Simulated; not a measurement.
# V_C (0) in a 80-atom cell of MgB2C2 (Pnnm), part 2 of 2

One charge state (0) of a vacancy in MgB2C2 (Pnnm), run in a cell of 80 host atoms with 1 C taken out.

Plane-wave PAW DFT, PBEsol; relaxation and single points of a defect supercell.

So far: Starting point; Relaxing the atoms, PBEsol.

## 3. Single point on the relaxed structure

Level of this step: plane-wave PAW DFT, PBEsol; single point of a neutral defect supercell on the structure relaxed with PBEsol.

The relaxed structure is kept and the sampling changed to a 2×2×2 shifted mesh. This run also reports how far each state near the gap is spread.

The sampling is now a 2×2×2 shifted mesh.

Contents of q0.point/input.yaml:

```yaml
crystal:
  checkpoint: "../q0.relax.run"
  host: checkpoint
basis:
  ecutwfc: 420
  xc_grid: 2
hamiltonian:
  xc: pbesol
kpoints:
  mp_grid: { grid: [2, 2, 2], shift: [0.5, 0.5, 0.5] }
scf:
  occupations: { method: fermi_dirac, width: 0.01 }
  max_iter: 60
output:
  forces: true
  eigenvalues: true
  charged_corrections:
    epsilon: [10.49, 6.47, 9.37]
    static_epsilon: [15.98, 10.31, 13.23]
    defect_position: [0.497092, 0.282568, 0.625]
  eigenstates: { localisation: true }
  populations: true
  band_densities: [{ bands: [v1, v1] }, { bands: [c1, c1] }]
  write_density: true
  write_potential: true
  volumetric_format: npy
checkpoint:
  read: "../q0.relax.run"
  write: "../q0.point.run"
  compress: false
  write_wavefunctions: false
  write_every: 100000
```

Command:

```bash
$ dft run input.yaml --threads 4 --pin off --max-ram 6594MiB --backend cpu --events-out ev --progress --plain --runs-dir out
```

Numbers of over 12 decimals in the logs are rounded to 6 here.

The program printed:

```text
[...]
crystal.checkpoint: the structure is that of <dir>, a `relax` run, at its step 8: its result, under pbesol at a charge of 0 e; 79 atoms read, 0 with a starting moment; crystal.structure_sha256 for this input is
[...]
Crystal: 79 atoms, lattice volume = 732.606 Å³
Basis set: ecut = 420 eV, 14317 PW (Γ), exchange–correlation on 120×120×150 points (8 copies of the dense FFT grid, shifted against one another)
Bands: 269, of which v1, the nominal top of the filled ones, is band 190 counted from 1 (189 counted from 0)
Symmetry: 1 space group operations
[...]
k-points: 4 of 8 (time reversal used)
[...]
Stability of the state it starts from, as read at its close in the unpolarized treatment: not read negative (Ritz values of 1 − χ₀K, real part plus size of imaginary part, from 1.1 to 1.9, by its mixing steps under no symmetry)
[...]
iter 1 solved again at ethr=5.23e-5 eV; its pass at ethr=3.10e-3 eV (dr2=1.99e-1 eV) is discarded
[...]
SCF iter   7: F=-43132.403787 eV  HF=-43132.403787 eV  |F-HF|=1.76e-9  |Δ(HF+E_count)|=   3.21e-8  Δρ=1.14e-6  dr2=1.50e-8  ethr=2.63e-11  ⟨swp⟩=15.2  Hψ=8497  notcnv=0
SCF 1 converged in 7 iterations: F = -43132.403787 eV  dr2 = 1.50e-8
[...]
SCF converged after 7 iterations
Free energy (F): -43132.403787 eV
[...]
Internal energy: -43132.403787 eV  (E = F + TS)
E sigma→0 (E₀):  -43132.403787 eV
Fermi energy:    9.063024 eV
[...]
--- Forces (eV/Å), atoms counted from 1 ---
  atom   1  Mg    -0.03091474    -0.01397078    -0.00046064
  atom   2  Mg    -0.01528226    -0.03500794     0.00080926
  [... 39 atoms left out ...]
  atom  42  Mg     0.02714044    -0.08251983    -0.00028652
  [... 1 atom left out ...]
  atom  44  Mg     0.06551305     0.13738822    -0.07438979
  atom  45  B      0.01644576    -0.36375425    -0.00076242
  [... 6 atoms left out ...]
  atom  52  B     -0.04485713     0.01370229    -0.00390043
  [... 3 atoms left out ...]
  atom  56  C      0.02489694     0.21524727     0.06623423
  atom  57  C      0.10008287     0.29398372     0.06304125
  [... 5 atoms left out ...]
  atom  63  Mg     0.06849812     0.13652480     0.07535997
  [... 7 atoms left out ...]
  atom  71  B     -0.04823257     0.01336764     0.00996797
  [... 4 atoms left out ...]
  atom  76  C      0.02585037     0.21009777    -0.06848657
  atom  77  C      0.09981855     0.29531998    -0.06252686
  [... 2 atoms left out ...]
  max |Σ_I F_I| component: 1.05e-4 eV/Å
--- Band table (eV) ---
[...]
[... further k-points left out ...]
--- Löwdin populations: 79 sites ---
  site symbol       q [e]
     0     Mg      8.3079
     1     Mg      8.3067
  [... 39 atoms left out ...]
    41     Mg      8.3537
  [... 1 atom left out ...]
    43     Mg      8.3594
    44      B      3.5357
  [... 6 atoms left out ...]
    51      B      3.2424
  [... 3 atoms left out ...]
    55      C      4.6154
    56      C      4.6058
  [... 5 atoms left out ...]
    62     Mg      8.3591
  [... 7 atoms left out ...]
    70      B      3.2467
  [... 4 atoms left out ...]
    75      C      4.6154
    76      C      4.6057
  [... 2 atoms left out ...]
  spilling = 0.005304 (of n_electrons = 380.000000)
--- Band densities, each state counted as filled ---
  window                                       electrons  max residual (eV)  cut levels
  bands: [v1, v1]                               2.000000             1.3e-9           0
  bands: [c1, c1]                               2.000000             2.0e-4           0
```

It took 57 s on 4 threads of Arm Neoverse V2, shared host; peak memory 3.6 GiB.

The column dr2 measures how far the density is from self-consistency, as an energy; F and HF (Harris–Foulkes) agree once it is small.

Under PBEsol at a 2×2×2 shifted mesh the largest force component on this structure is 0.54 eV/Å, so it isn't at rest in these settings.

States next to the filling edge at the first k-point, on the run's own zero (eigenstates.tsv). The participation number counts the atoms that a state is spread over, of 79; bands count from 0.

```
spin  band  energy (eV)  occupation  participation  largest share on  share
both   184        7.075        2.00           48.7               C33   0.05
both   185        7.129        2.00           43.2               C79   0.05
both   186        7.180        2.00           41.9               C54   0.08
both   187        7.463        2.00           32.2               C59   0.04
both   188        7.599        2.00           52.7               C13   0.03
both   189        8.780        2.00           23.0               B45   0.15
both   190        9.347        0.00           41.0               B46   0.07
both   191        9.382        0.00           46.6               B52   0.05
both   192        9.612        0.00           43.9               B65   0.06
both   193        9.687        0.00           53.5               B10   0.04
both   194        9.711        0.00           48.5                B6   0.05
```

Under PBEsol at the first k-point of a 2×2×2 shifted mesh, the highest filled state is spread over 23 of 79 atoms, and the lowest empty one, 0.57 eV above it, is spread over 41 of 79 atoms.

Valence electrons by atom (Löwdin), nearest atoms first, with the excess over far atoms of the same element, which can also hold differences between inequivalent host sites (the log counts sites from 0):

```
atom  distance from the centre (Å)  electrons  excess
 B45                          1.45      3.536   0.387
 B71                          1.67      3.247   0.098
 B52                          1.69      3.242   0.094
Mg42                          2.24      8.354   0.046
Mg63                          2.34      8.359   0.052
Mg44                          2.35      8.359   0.052
 C77                          2.66      4.606  -0.034
 C57                          2.66      4.606  -0.034
```

Smooth density of the highest filled band in the ab plane at fractional z = 0.625, through the centre, with atoms of Mg and B and C within 0.45 Å of it.

Ten steps, logarithmic in the rise over the least value, from '_' (0.00 Å⁻³) to '@' (0.15 Å⁻³), each cell a mean:
```
................______::--....::::..--++++--::..
--::::..____________........::::--======--::..::
====::..____________..::::::::::--==++**++----==
**++--::..__________..::--::::::::--++****++++**
**++--::..____________--====::::::::--====++++**
**==::....______....::--++++--::::::::::----==**
**++::__________..::==++++++==--::::::::..::--++
====::________....::--++**====------::::......--
----::..____..::::::----====----====--::::....::
..::..____..::========----::----::----::::......
__..______::==++******++==--::--==::..........__
__________..++##%%######**==--::----..________..
..____..::::==%%@@%%%%####**==--::::::__________
____..::==******%%%%######**++==::....__________
____..--++##@@@@##++**********==--..__________..
..____::==**%%@@@@##----++++++++==::..______....
::..__..--++##%%@@%%**::::========--..______..::
==::..__::==**##%%%%##++::..--==----::......::::
==--::__..--++**######**==::..::--::......::--==
==--::....::==++**######**==..........____..--==
--::::::::::::==++********==::____________..::::
..__..........::--========--::______............
______..::..______..--..::::..____..--==--::..__
______..::::....____..====..______..==++++--::..
```
Columns run along a (8.5 Å), rows up along b (8.5 Å). Atoms in or near the plane, at fractional coordinates: Mg at (0.01, 0.48), Mg at (0.49, 0.02), B at (0.32, 0.41), B at (0.81, 0.93), B at (0.19, 0.08), B at (0.70, 0.58), C at (0.00, 0.21), C at (0.51, 0.72), C at (0.00, 0.78).

Smooth density of the lowest empty band in the ab plane at fractional z = 0.625, through the centre, with atoms of Mg and B and C within 0.45 Å of it.

Ten steps, logarithmic in the rise over the least value, from '_' (0.000 Å⁻³) to '@' (0.052 Å⁻³), each cell a mean:
```
++++++******++::__........::--==++++**@@@@%%**++
======++++++==::....::::::::--++**##%%######++==
------------::......::--::::::==**%%@@@@%%++::::
==----::::::....__..--==--....--++##%%@@@@##++==
==----::::......____--====..__::==++**######****
++--..::::::......__..==++::..--====++++++++====
++==....::::..........--========++++====--::..--
++==::__........__..::--++++++******++==--::..--
++==--..__..________....----==++####**++------==
====--..______....::......__..::==****++==------
----::______::--====----::::--++**++--------::::
--::..__....::++****++==----==++****==........--
--::..::--==--**####**++==----==++++==::____..::
::....--==++**++##%%##++--::::::::----::..::::::
--::..--==++##**++##**==::................::--==
==::..::--++****======--....::::::....____::==++
==::..::--======--::::..__::------::::..__..==++
++..::--======----....__..--======--::::::..::**
++====++**++====--::......--======----::::::::==
******######**++--::......::--------::::::::--==
==++++**%%%%##**==--..........::::::--------::--
....--++**####**++--........____..--==++++==--::
----++**##**======--..........__..==**####**++==
====++##%%##++..::::....::::::::::==##@@%%##**++
```
Columns run along a (8.5 Å), rows up along b (8.5 Å). Atoms in or near the plane, at fractional coordinates: Mg at (0.01, 0.48), Mg at (0.49, 0.02), B at (0.32, 0.41), B at (0.81, 0.93), B at (0.19, 0.08), B at (0.70, 0.58), C at (0.00, 0.21), C at (0.51, 0.72), C at (0.00, 0.78).

Valence density in the ab plane at fractional z = 0.625, through the centre, with atoms of Mg and B and C within 0.45 Å of it. It is the smooth field of the valence electrons, not physical close to the nuclei.

Ten steps, logarithmic in the rise over the least value, from '_' (0 e/Å³) to '@' (23 e/Å³), each cell a mean:
```
________..........__..++##++......::::::::......
..____________________..::::____..::::..::::::..
::..________________......________..::::--------
--::..____________..::::....________....::--====
==--::..__________..------::..________....::====
====--..__________::--====--::..__________..--==
------..__________..--======--::..__________..--
::::::..__________..::--======--::..________....
........____________..::--------::::..__________
..____________________..::::----::::::..______..
**--____........________......::::::::::..__::**
@@##--......::::......______....::::::::....--%%
@@@@++....::::::::::....________..........__::##
**##==....::::::::::....____________....______--
..::..____..::::::::....____________________....
....________..::::::....__________________..::::
::::..________..........________________..::----
==--::..________........________________..::--==
====--....__________....__________________..--==
====----::..______________________________..::--
--------::::....____......__________________..::
::::----::::::......++**==..__________________..
....::::::::::::....##@@%%==____........________
____....::::::::....**@@@@**......::::::....____
```
Columns run along a (8.5 Å), rows up along b (8.5 Å). Atoms in or near the plane, at fractional coordinates: Mg at (0.01, 0.48), Mg at (0.49, 0.02), B at (0.32, 0.41), B at (0.81, 0.93), B at (0.19, 0.08), B at (0.70, 0.58), C at (0.00, 0.21), C at (0.51, 0.72), C at (0.00, 0.78).

From the caveats of place-levels on the PBEsol run of this state at a 2×2×2 shifted mesh, each cut to its opening words:

- charge 0: the far atoms show a dipole or second moment of the defect's charge, for which the correction takes or leaves out 0.122 eV: further moments aren't read, and [...]
- charge 0: its sublattices stand up to 0.0314 Å off the host's, which by the two runs' forces adds about -0.05 eV to its energy against the host's, and moves the band [...]
- charge 0: its displacements don't fall off away from the defect: farther atoms stand 0.026 Å off the host's places

## 4. Results

| Quantity | Value |
| --- | --- |
| charge | 0 |
| total moment | none, the run has no spin polarisation |
| energy gained in the first finished relaxation of this state as set up | 2.95 eV, from the randomly displaced start |
| largest displacement from the ideal sites | 0.19 Å |
| atoms nearest to the centre | B 1.45, B 1.67, B 1.69, Mg 2.24, Mg 2.34, Mg 2.35 Å |
| highest filled state at the first k-point | spread over 23 of 79 atoms |
| lowest empty state at the first k-point | 0.57 eV above it, spread over 41 of 79 atoms |

At charge 0 the cell relaxes by 2.95 eV from its start (a figure that depends in part on that start) in its first finished relaxation; after the last one (PBEsol) atoms stand up to 0.19 Å from the ideal sites; at the first k-point the highest filled state is spread over 23 of 79 atoms and the lowest empty one lies 0.57 eV above it. place-levels (PBEsol) holds charge 0 at 0 μB, and puts (+1/0) at 0.64 eV above the valence top, with a gap of 1.27 eV. The energy fell by 2.950 eV from the randomly displaced start; against the sites as typed, Mg42 ends farthest off, by 0.19 Å, once the mean shift is taken out. Filled and empty levels lie under 1 eV apart, and no spin-polarised run was made, so a triplet could lie lower. What this leaves open: the images are only 8.5 Å apart; PBEsol makes the gap too small and tends to spread out bound carriers; force components of up to 0.54 eV/Å remain in a run at the final settings.

[Logs are printed without paths, hosts, clocks, repeated set-up lines and the standing remarks that a program may print on its own settings, such as how far it seeks lower states.]

[Hosts, paths, dates, database ids (printed as entryN), source tags and the programs' standing remarks are cut or masked in the printed files.]

[A defect's name tells the site on which it was built; relaxed atoms can leave that site.]

[For some hosts the program warned that the k-mesh of the response run may be too coarse for force constants and the static dielectric constant; such warnings are not shown here.]
